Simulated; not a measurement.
# SiC (P6_3mc): In_Si, q = +1, part 2 of 2

How does the lattice of SiC (P6_3mc) respond to In_Si at charge +1, and which states lie at the filling edge? The model is a cell of 108 host atoms with 1 Si taken out and 1 In put in.

Plane-wave PAW DFT, r2SCAN; relaxation and single points of a defect supercell at fixed charge in a uniform background.

So far: Set-up; Geometry, r2SCAN.

## Step 3: Single point on the relaxed structure

Level of this step: plane-wave PAW DFT, r2SCAN; single point of a charged defect supercell on the structure relaxed with r2SCAN; PAW set soft_1.

Defect states can disperse in a cell of this size, so the energy is taken again at a 2×2×2 shifted mesh, on the relaxed structure. This run also reports how far each state near the gap is spread, and the spin density at the nuclei.

The sampling is now a 2×2×2 shifted mesh.

qp1_M2.point/input.yaml reads:

```yaml
crystal:
  checkpoint: "../qp1_M2.relax.run"
  host: checkpoint
total_charge: 1
basis:
  ecutwfc: 500
  xc_grid: 2
hamiltonian:
  xc: r2scan
  pseudopotentials: { kind: paw, paw: { folder: soft_1 } }
kpoints:
  mp_grid: { grid: [2, 2, 2], shift: [0.5, 0.5, 0.5] }
magnetization:
  spin_polarized: true
  initial_magnetization: 2
  spin_locking: { lock_magnetization: hard }
scf:
  occupations: { method: fermi_dirac, width: 0.01 }
  max_iter: 100
output:
  forces: true
  eigenvalues: true
  charged_corrections:
    epsilon: [7.09, 7.09, 7.35]
    static_epsilon: [10.43, 10.43, 10.95]
    defect_position: [0.666667, 0.666667, 0.499722]
  eigenstates: { localisation: true }
  populations: true
  efg: {}
  band_densities: [{ bands: [v1, v1] }, { bands: [c1, c1] }]
  write_density: true
  write_potential: true
  volumetric_format: npy
checkpoint:
  read: "../qp1_M2.relax.run"
  write: "../qp1_M2.point.run"
  compress: false
  write_wavefunctions: false
  write_every: 100000
```

Command:

```
dft run input.yaml --threads 4 --pin off --max-ram 15073MiB --backend cpu --events-out ev --progress --plain --runs-dir out
```

Numbers of over 12 decimals in the logs are rounded to 6 here.

Output:

```text
[...]
crystal.checkpoint: the structure is that of <dir>, a `relax` run, at its step 7: its result, under r2scan at a charge of 1 e; 108 atoms read, 0 with a starting moment; crystal.structure_sha256 for this input is
In: output.efg is read without spin–orbit coupling, which moves field gradients at and beside such atoms by some per cent and up to a factor of two; PAW files take it under magnetization.noncollinear and magnetization.spin_orbit
[...]
Crystal: 108 atoms, lattice volume = 1116.095 Å³
Basis set: ecut = 500 eV, 28399 PW (Γ), exchange–correlation on 144×144×240 points (8 copies of the dense FFT grid, shifted against one another)
Bands: 329, of which v1, the nominal top of the filled ones, is band 220 counted from 1 (219 counted from 0)
Symmetry: 1 space group operations
[...]
k-points: 4 of 8 (time reversal used)
[...]
Stability of the state it starts from, as read at its close in the collinear treatment: not read, because the mixer in use, unlike msr1, does not test its closes by its own steps (another_mixer); its run was given moments
Starting moments: Σ|m| = 2 μB on 108 of 108 sites; this step starts from the density that it was given
[...]
SCF iter  13: F=-53109.603027 eV  HF=-53109.603027 eV  |F-HF|=6.33e-10  |Δ(HF+E_count)|=   6.74e-9  Δρ=5.12e-7 (↑4.40e-7 ↓5.12e-7)  dr2=8.37e-9  dr2_τ=6.45e-11  dr2_m=2.88e-10  M=2.000 μB ∫|m|=2.219 μB  ethr=6.36e-12  ⟨swp⟩=7.5  Hψ=12602  notcnv=0
SCF 1 converged in 13 iterations: F = -53109.603027 eV  dr2 = 8.37e-9
[...]
this state was not tested for a lower state beside it, because the mixer in use, unlike msr1, does not test its closes by its own steps (another_mixer; see scf.mixing.algorithm and scf.lower_state_search)
SCF converged after 13 iterations
Magnetization: 2.0000 μB (221.0000 up, 219.0000 down)
Absolute magnetization: 2.2256 μB (∫|ρ↑−ρ↓|, with the PAW one-centre terms)
[...]
Per-site moments (μB) at R_I (Å): [(-2.4119982688307786e-5, 0.775568), (-0.000248793, 0.776426), (-0.000975131, 0.776185), [... 105 left out ...]
Free energy (F): -53109.603027 eV
[...]
Internal energy: -53109.602567 eV  (E = F + TS)
E sigma→0 (E₀):  -53109.602797 eV
Entropy (-TS):   -0.000459 eV (-0.004 meV/atom)
Fermi energy:    9.503687 (↑ 10.854802, ↓ 9.462536) eV
[...]
--- Forces (eV/Å), atoms counted from 1 ---
  atom   1  Si     0.05262303    -0.01142200     0.05954514
  atom   2  Si    -0.01380339     0.02801599    -0.01337113
  [... 2 atoms left out ...]
  atom   5  Si    -0.34510604     0.20351948    -0.29162731
  [... 23 atoms left out ...]
  atom  29  Si     0.09743681    -0.00297261    -0.03999091
  [... 23 atoms left out ...]
  atom  53  Si    -0.27309482     0.24483512    -0.27540136
  [... 5 atoms left out ...]
  atom  59  C      0.34901517    -0.04750662     0.33996066
  [... 11 atoms left out ...]
  atom  71  C      0.07237169    -0.02253145    -0.03933939
  [... 5 atoms left out ...]
  atom  77  Si    -0.13210120    -0.17785551     0.05421946
  [... 11 atoms left out ...]
  atom  89  Si    -0.01311813    -0.09429169    -0.01162508
  [... 11 atoms left out ...]
  atom 101  In    -0.33473906     0.07861458    -0.31354742
  [... 2 atoms left out ...]
  atom 104  C     -0.00167345     0.09211951     0.18635406
  [... 2 atoms left out ...]
  atom 107  C      0.35731566    -0.23620401     0.29092737
  [... 1 atom left out ...]
  max |Σ_I F_I| component: 5.13e-2 eV/Å
--- PAW observables at the nuclei: V_zz in 10²¹ V/m², potentials from the cell's mean, atoms counted from 1 ---
  [... 8 lines on atoms farther from the defect left out ...]
  atom   5  Si V_zz =    -1.001995   η = 0.4796   by run symmetry: allowed
            electrostatic potential = -1361.722493 V   contact ρ = 12850.735710 e/Å³   contact ρ_s (e/Å³): all electrons -0.132555, valence -0.125294
  [... 46 lines on atoms farther from the defect left out ...]
  atom  29  Si V_zz =    -0.900000   η = 0.3481   by run symmetry: allowed
[...]
atom  53  Si V_zz =    -0.981744   η = 0.4035   by run symmetry: allowed
[...]
atom  59  C  V_zz =    +1.473912   η = 0.1089   by run symmetry: allowed
[...]
atom  71  C  V_zz =    +2.096377   η = 0.0547   by run symmetry: allowed
[...]
atom  77  Si V_zz =    -0.921216   η = 0.9829   by run symmetry: allowed
[...]
atom  89  Si V_zz =    -0.919362   η = 0.5954   by run symmetry: allowed
[...]
atom 101  In V_zz =    +5.147620   η = 0.8693   by run symmetry: allowed
[...]
atom 104  C  V_zz =    +1.707458   η = 0.0467   by run symmetry: allowed
[...]
atom 107  C  V_zz =    +1.256812   η = 0.1013   by run symmetry: allowed
[...]
F Makov-Payne    = n/a  (the rows are of the electrons' constant alone; dft place-levels tells what screens the charge)
[...]
--- Band table (eV; the first three rows and the last of 8) ---
[...]
[... further k-points left out ...]
--- Löwdin populations: 108 sites ---
  site symbol       q [e]    m [muB]
     0     Si      2.9249    -0.0013
     1     Si      2.9266    -0.0017
  [... 2 atoms left out ...]
     4     Si      2.9260    -0.0110
  [... 23 atoms left out ...]
    28     Si      2.9348    -0.0075
  [... 23 atoms left out ...]
    52     Si      2.9260    -0.0126
  [... 5 atoms left out ...]
    58      C      4.9338     0.2340
  [... 11 atoms left out ...]
    70      C      4.9020     0.3029
  [... 5 atoms left out ...]
    76     Si      2.9345    -0.0132
  [... 11 atoms left out ...]
    88     Si      2.9359    -0.0089
  [... 11 atoms left out ...]
   100     In     12.1770     0.0985
  [... 2 atoms left out ...]
   103      C      4.9250     0.2342
  [... 2 atoms left out ...]
   106      C      4.9461     0.2066
  [... 1 atom left out ...]
  spilling = 0.009883 (of n_electrons = 440.000000)
--- Band densities, each state counted as filled ---
  window                                       electrons  max residual (eV)  cut levels
  bands: [v1, v1]                    1.000000 + 1.000000             1.4e-4           0
  bands: [c1, c1]                    1.000000 + 1.000000             1.3e-4           0
```

Run time: 12 min. Hardware: 4 threads of Arm Neoverse V1, shared host; peak memory 9.4 GiB; 45 min of CPU time.

Under r2SCAN at a 2×2×2 shifted mesh the largest force component on this structure is 0.36 eV/Å, so it isn't at rest in these settings.

From eigenstates.tsv, first k-point; energies on the run's zero. The participation number counts the atoms that a state is spread over, of 108; bands count from 0.

```csv
spin,band,energy (eV),occupation,participation,largest share on,share
down,213,8.790,1.00,72.1,C34,0.03
down,214,8.870,1.00,62.4,C59,0.06
down,215,8.917,1.00,65.1,C8,0.03
down,216,9.059,1.00,65.6,C31,0.03
down,217,9.099,1.00,71.5,C43,0.03
down,218,9.203,1.00,64.0,C107,0.05
down,219,9.518,0.00,19.3,C104,0.17
down,220,9.652,0.00,12.7,C71,0.22
down,221,12.411,0.00,100.3,Si64,0.02
down,222,12.456,0.00,100.5,Si4,0.02
down,223,12.700,0.00,97.2,Si3,0.02
up,215,8.859,1.00,61.7,C8,0.04
up,216,8.970,1.00,57.9,C71,0.05
up,217,9.041,1.00,71.1,C43,0.03
up,218,9.114,1.00,63.4,C104,0.05
up,219,9.221,1.00,37.5,C71,0.08
up,220,9.323,1.00,58.2,C104,0.06
up,221,12.394,0.00,100.5,Si64,0.02
up,222,12.434,0.00,100.9,Si87,0.02
up,223,12.684,0.00,97.2,Si3,0.02
up,224,12.705,0.00,96.8,Si15,0.02
up,225,12.977,0.00,104.6,Si75,0.01
```

Under r2SCAN at the first k-point of a 2×2×2 shifted mesh, the highest filled state is spin up, spread over 58 of 108 atoms, and the lowest empty one, 0.20 eV above it, is spin down, spread over 19 of 108 atoms.

Löwdin populations of the atoms near the centre, and their excess over far atoms of the same element, which can also hold differences between inequivalent host sites (the log counts sites from 0):

```csv
atom,distance from the centre (Å),electrons,excess
In101,0.01,12.177,-
C107,2.11,4.946,-0.025
C59,2.12,4.934,-0.037
C71,2.14,4.902,-0.069
C104,2.15,4.925,-0.046
Si29,3.09,2.935,0.001
Si89,3.10,2.936,0.002
Si5,3.11,2.926,-0.008
```

The largest moments in the atoms' spheres: C71 0.17, C104 0.14, C59 0.14, C107 0.12, C47 0.07, C35 0.07 μB.

Contact couplings A = (2/3) μ0 ge μB gN μN ρs / (2S h), for each element's most abundant magnetic isotope:

```csv
atom,isotope,distance from the centre (Å),contact spin density (e/Å³),A (MHz)
In101,115In,0.01,-2.95,-215.1
C71,13C,2.14,0.232,19.3
C59,13C,2.12,0.167,13.9
C104,13C,2.15,0.146,12.2
C107,13C,2.11,0.141,11.7
Si63,29Si,3.14,-0.156,10.3
Si65,29Si,3.12,-0.149,9.8
Si77,29Si,3.11,-0.148,9.8
Si53,29Si,3.11,-0.146,9.6
Si5,29Si,3.11,-0.133,8.7
```

Spin density in the ac plane at fractional y = 0.667, through the centre, with atoms of Si and C and In within 0.45 Å of it.

Ten even steps from '0' (0.00 e/Å³) to '9' (0.14 e/Å³), each cell a mean:
```
00000000000000000000000000
00000000000000000000000000
00000000000000000000000000
00000000000000000000000000
00000000000000000000000000
00000000000000000000000000
00000000000000000000000000
00000000000000000000000000
00000000000000000000000000
00000000000000000000000000
00000000000001110000110000
00000000000001101210010000
00000000000000000110000000
00000000000000001221000000
00000000000000015961000000
00000000000000014851000000
00000000000000013541000000
00000000000000000000000000
00000000000000000000000000
00000000000000000000000000
00000000000000000000000000
00000000000000000000000000
00000000000000000000000000
00000000000000000000000000
```
Columns run along a (9.2 Å), rows up along c (15.1 Å). Atoms in or near the plane, at fractional coordinates: Si at (0.00, 0.50), Si at (0.00, 0.00), C at (0.00, 0.87), C at (0.00, 0.37), Si at (0.33, 0.50), Si at (0.33, 0.00), C at (0.33, 0.87), C at (0.33, 0.37), In at (0.67, 0.50), Si at (0.67, 0.00), C at (0.67, 0.87), C at (0.67, 0.36).

Electrostatic potential energy in the ac plane at fractional y = 0.667, through the centre, with atoms of Si and C and In within 0.45 Å of it. With pseudopotentials it is smooth inside the atoms' cores, unlike the true potential.

Values in eV, 13 rows by 16 columns, each cell a mean:
```
-11   1  11  10  -5 -11  -5   9  11   1 -11  -9   6  11   7  -9
-24   2   7   8  -6 -25  -8   7   7   2 -23 -17   7   6   7 -16
  9   9   4   6  10   8  10   6   4   9   9   9   8   3   8  10
 13  11   7   8  12  13  12   8   7  11  13  13  10   6   9  12
 11   9   3   4  10  11  10   5   4   9  11  11   7   3   7  11
 -1   8  10  10   5  -1   6  11  11   6  -3  -1   8  11  10   2
-16  -9   9   6 -18 -15 -15   7   8 -12 -26 -25  -4  10   2 -20
-12   6  11  10  -1 -13   0  11  11   7  -7  -3   9  11   9  -7
-10   4   2   4  -1 -11  -1   4   3   1 -18 -13   6   2   5  -7
 13  12   9  10  12  13  12   9   9  12  13  13  11   9  10  13
 12   9   2   4  10  12  10   4   2   9  12  11   7   1   7  11
 10  10   8   9  10  10  10   9   9  10  10  10  10   8  10  10
-12  -3   9   8  -9 -11  -9   7   9  -2 -12 -12   3   9   4 -12
```
Columns run along a (9.2 Å; values clipped at the 3rd and 97th percentile), rows up along c (15.1 Å). Atoms in or near the plane, at fractional coordinates: Si at (0.00, 0.50), Si at (0.00, 0.00), C at (0.00, 0.87), C at (0.00, 0.37), Si at (0.33, 0.50), Si at (0.33, 0.00), C at (0.33, 0.87), C at (0.33, 0.37), In at (0.67, 0.50), Si at (0.67, 0.00), C at (0.67, 0.87), C at (0.67, 0.36).

Valence density in the ac plane at fractional y = 0.667, through the centre, with atoms of Si and C and In within 0.45 Å of it. It is the smooth field of the valence electrons, not physical close to the nuclei.

Values in units of 1e0 e/Å³, 13 rows by 16 columns, each cell a mean:
```
0.6 0.3 0.2 0.2 0.4 0.6 0.4 0.2 0.2 0.3 0.5 0.5 0.3 0.2 0.2 0.5
1.5 0.8 0.3 0.4 1.1 1.6 1.1 0.4 0.3 0.8 1.5 1.4 0.5 0.3 0.5 1.3
0.4 0.3 0.2 0.3 0.3 0.4 0.3 0.3 0.2 0.3 0.4 0.4 0.3 0.2 0.3 0.3
0.1 0.2 0.6 0.5 0.2 0.1 0.2 0.5 0.6 0.2 0.1 0.1 0.3 0.6 0.4 0.1
0.1 0.2 0.4 0.4 0.2 0.1 0.2 0.4 0.4 0.2 0.1 0.1 0.3 0.4 0.3 0.1
0.2 0.3 0.4 0.3 0.3 0.2 0.3 0.3 0.3 0.3 0.9 0.7 0.3 0.3 0.3 0.2
0.2 0.4 0.3 0.4 0.3 0.2 0.3 0.3 0.3 1.5 6.3 4.9 0.7 0.3 0.3 0.3
1.2 0.5 0.2 0.2 0.8 1.2 0.7 0.2 0.1 0.4 0.9 0.8 0.3 0.1 0.3 1.0
1.1 0.6 0.3 0.4 0.8 1.1 0.8 0.4 0.3 0.8 1.3 1.2 0.5 0.3 0.5 1.0
0.1 0.2 0.3 0.3 0.1 0.1 0.1 0.3 0.3 0.2 0.1 0.1 0.2 0.3 0.2 0.1
0.1 0.3 0.7 0.6 0.2 0.1 0.2 0.6 0.7 0.3 0.1 0.1 0.4 0.7 0.4 0.1
0.1 0.2 0.3 0.2 0.1 0.1 0.1 0.2 0.3 0.2 0.1 0.1 0.2 0.3 0.2 0.1
0.2 0.4 0.5 0.5 0.4 0.2 0.4 0.5 0.5 0.4 0.2 0.3 0.5 0.5 0.4 0.3
```
Columns run along a (9.2 Å), rows up along c (15.1 Å). Atoms in or near the plane, at fractional coordinates: Si at (0.00, 0.50), Si at (0.00, 0.00), C at (0.00, 0.87), C at (0.00, 0.37), Si at (0.33, 0.50), Si at (0.33, 0.00), C at (0.33, 0.87), C at (0.33, 0.37), In at (0.67, 0.50), Si at (0.67, 0.00), C at (0.67, 0.87), C at (0.67, 0.36).

From the caveats of place-levels on the r2SCAN run of this state at a 2×2×2 shifted mesh, each cut to its opening words:

- charge +1 (2 μB): it parts from the run at its places by a charge that spreads by about 3.2 Å along one vector (2.6 Å or more is wide), by its potential at epsilon [7.09, 7.09, [...]
- charge +1 (2 μB): a band-filling correction moves a carrier to the host's band edge, which changes its energy by -0.118 eV
- charge +1 (2 μB): the host's ions (past the first shell or, of a walk that freed a part, those that it held) aren't shown at rest: they stand up to 0.059 Å off their sites, 1.93 [...]
- charge +1 (2 μB): its moments are held at its close (magnetization.spin_locking), by a field of 0.016 eV a Bohr magneton, and its energy and levels are of the state that this [...]
- charge +1 (2 μB): flagged: stability check not made

## Step 4: Results

- charge: +1
- total moment: 2.00 μB, locked in the input
- energy gained in the first finished relaxation of this state as set up: 5.69 eV, from the randomly displaced start
- largest displacement from the ideal sites: 0.26 Å
- neighbours of In101: C 2.10, C 2.12, C 2.15, C 2.15, Si 3.08, Si 3.09, Si 3.11, Si 3.12, Si 3.12, Si 3.13, Si 3.13, Si 3.13, Si 3.13, Si 3.14 Å
- move of In101 off its site: 0.01 Å
- highest filled state at the first k-point: spin up, spread over 58 of 108 atoms
- lowest empty state at the first k-point: 0.20 eV above it, spin down, spread over 19 of 108 atoms
- largest moment in an atom's sphere: 0.17 μB on C71

**Reading.** At charge +1 the cell relaxes by 5.69 eV from its start (a figure that depends in part on that start) in its first finished relaxation; after the last one (r2SCAN) atoms stand up to 0.26 Å from the ideal sites; at the first k-point the highest filled state is spread over 58 of 108 atoms and the lowest empty one lies 0.20 eV above it. place-levels (r2SCAN) holds charge +1 at 2 μB (lowest) and 0 μB (0.00 eV over the lowest), and puts (+1/0) at -0.03 eV (with band filling) above the valence top, with a gap of 2.37 eV. The energy fell by 5.688 eV from the randomly displaced start; against the sites as typed, C71 ends farthest off, by 0.26 Å. Against a neutral run at the same places, place-levels reads the difference in charge as wide (3.23 Å where it is widest against the cell, wide from 2.62 Å); the carrier so read can be that of either run. Under r2SCAN at a 2×2×2 shifted mesh, the place-levels run that reads this state adds a band-filling term of -0.12 eV, which it does where it finds carriers beyond a band edge of the host. Under r2SCAN the spin or a carrier reads as spread out; as far as it is, those hyperfine couplings shrink as the cell grows and aren't those of a centre alone. Keep in mind: r2SCAN makes the gap too small and tends to spread out bound carriers; spin–orbit coupling, which can matter with heavy atoms, is left out; force components of up to 0.36 eV/Å remain in a run at the final settings.

[Logs are printed without paths, hosts, clocks, repeated set-up lines and the standing remarks that a program may print on its own settings, such as how far it seeks lower states.]

[Hosts, paths, dates, database ids (printed as entryN), source tags and the programs' standing remarks are cut or masked in the printed files.]

[A defect's name tells the site on which it was built; relaxed atoms can leave that site.]

[For some hosts the program warned that the k-mesh of the response run may be too coarse for force constants and the static dielectric constant; such warnings are not shown here.]
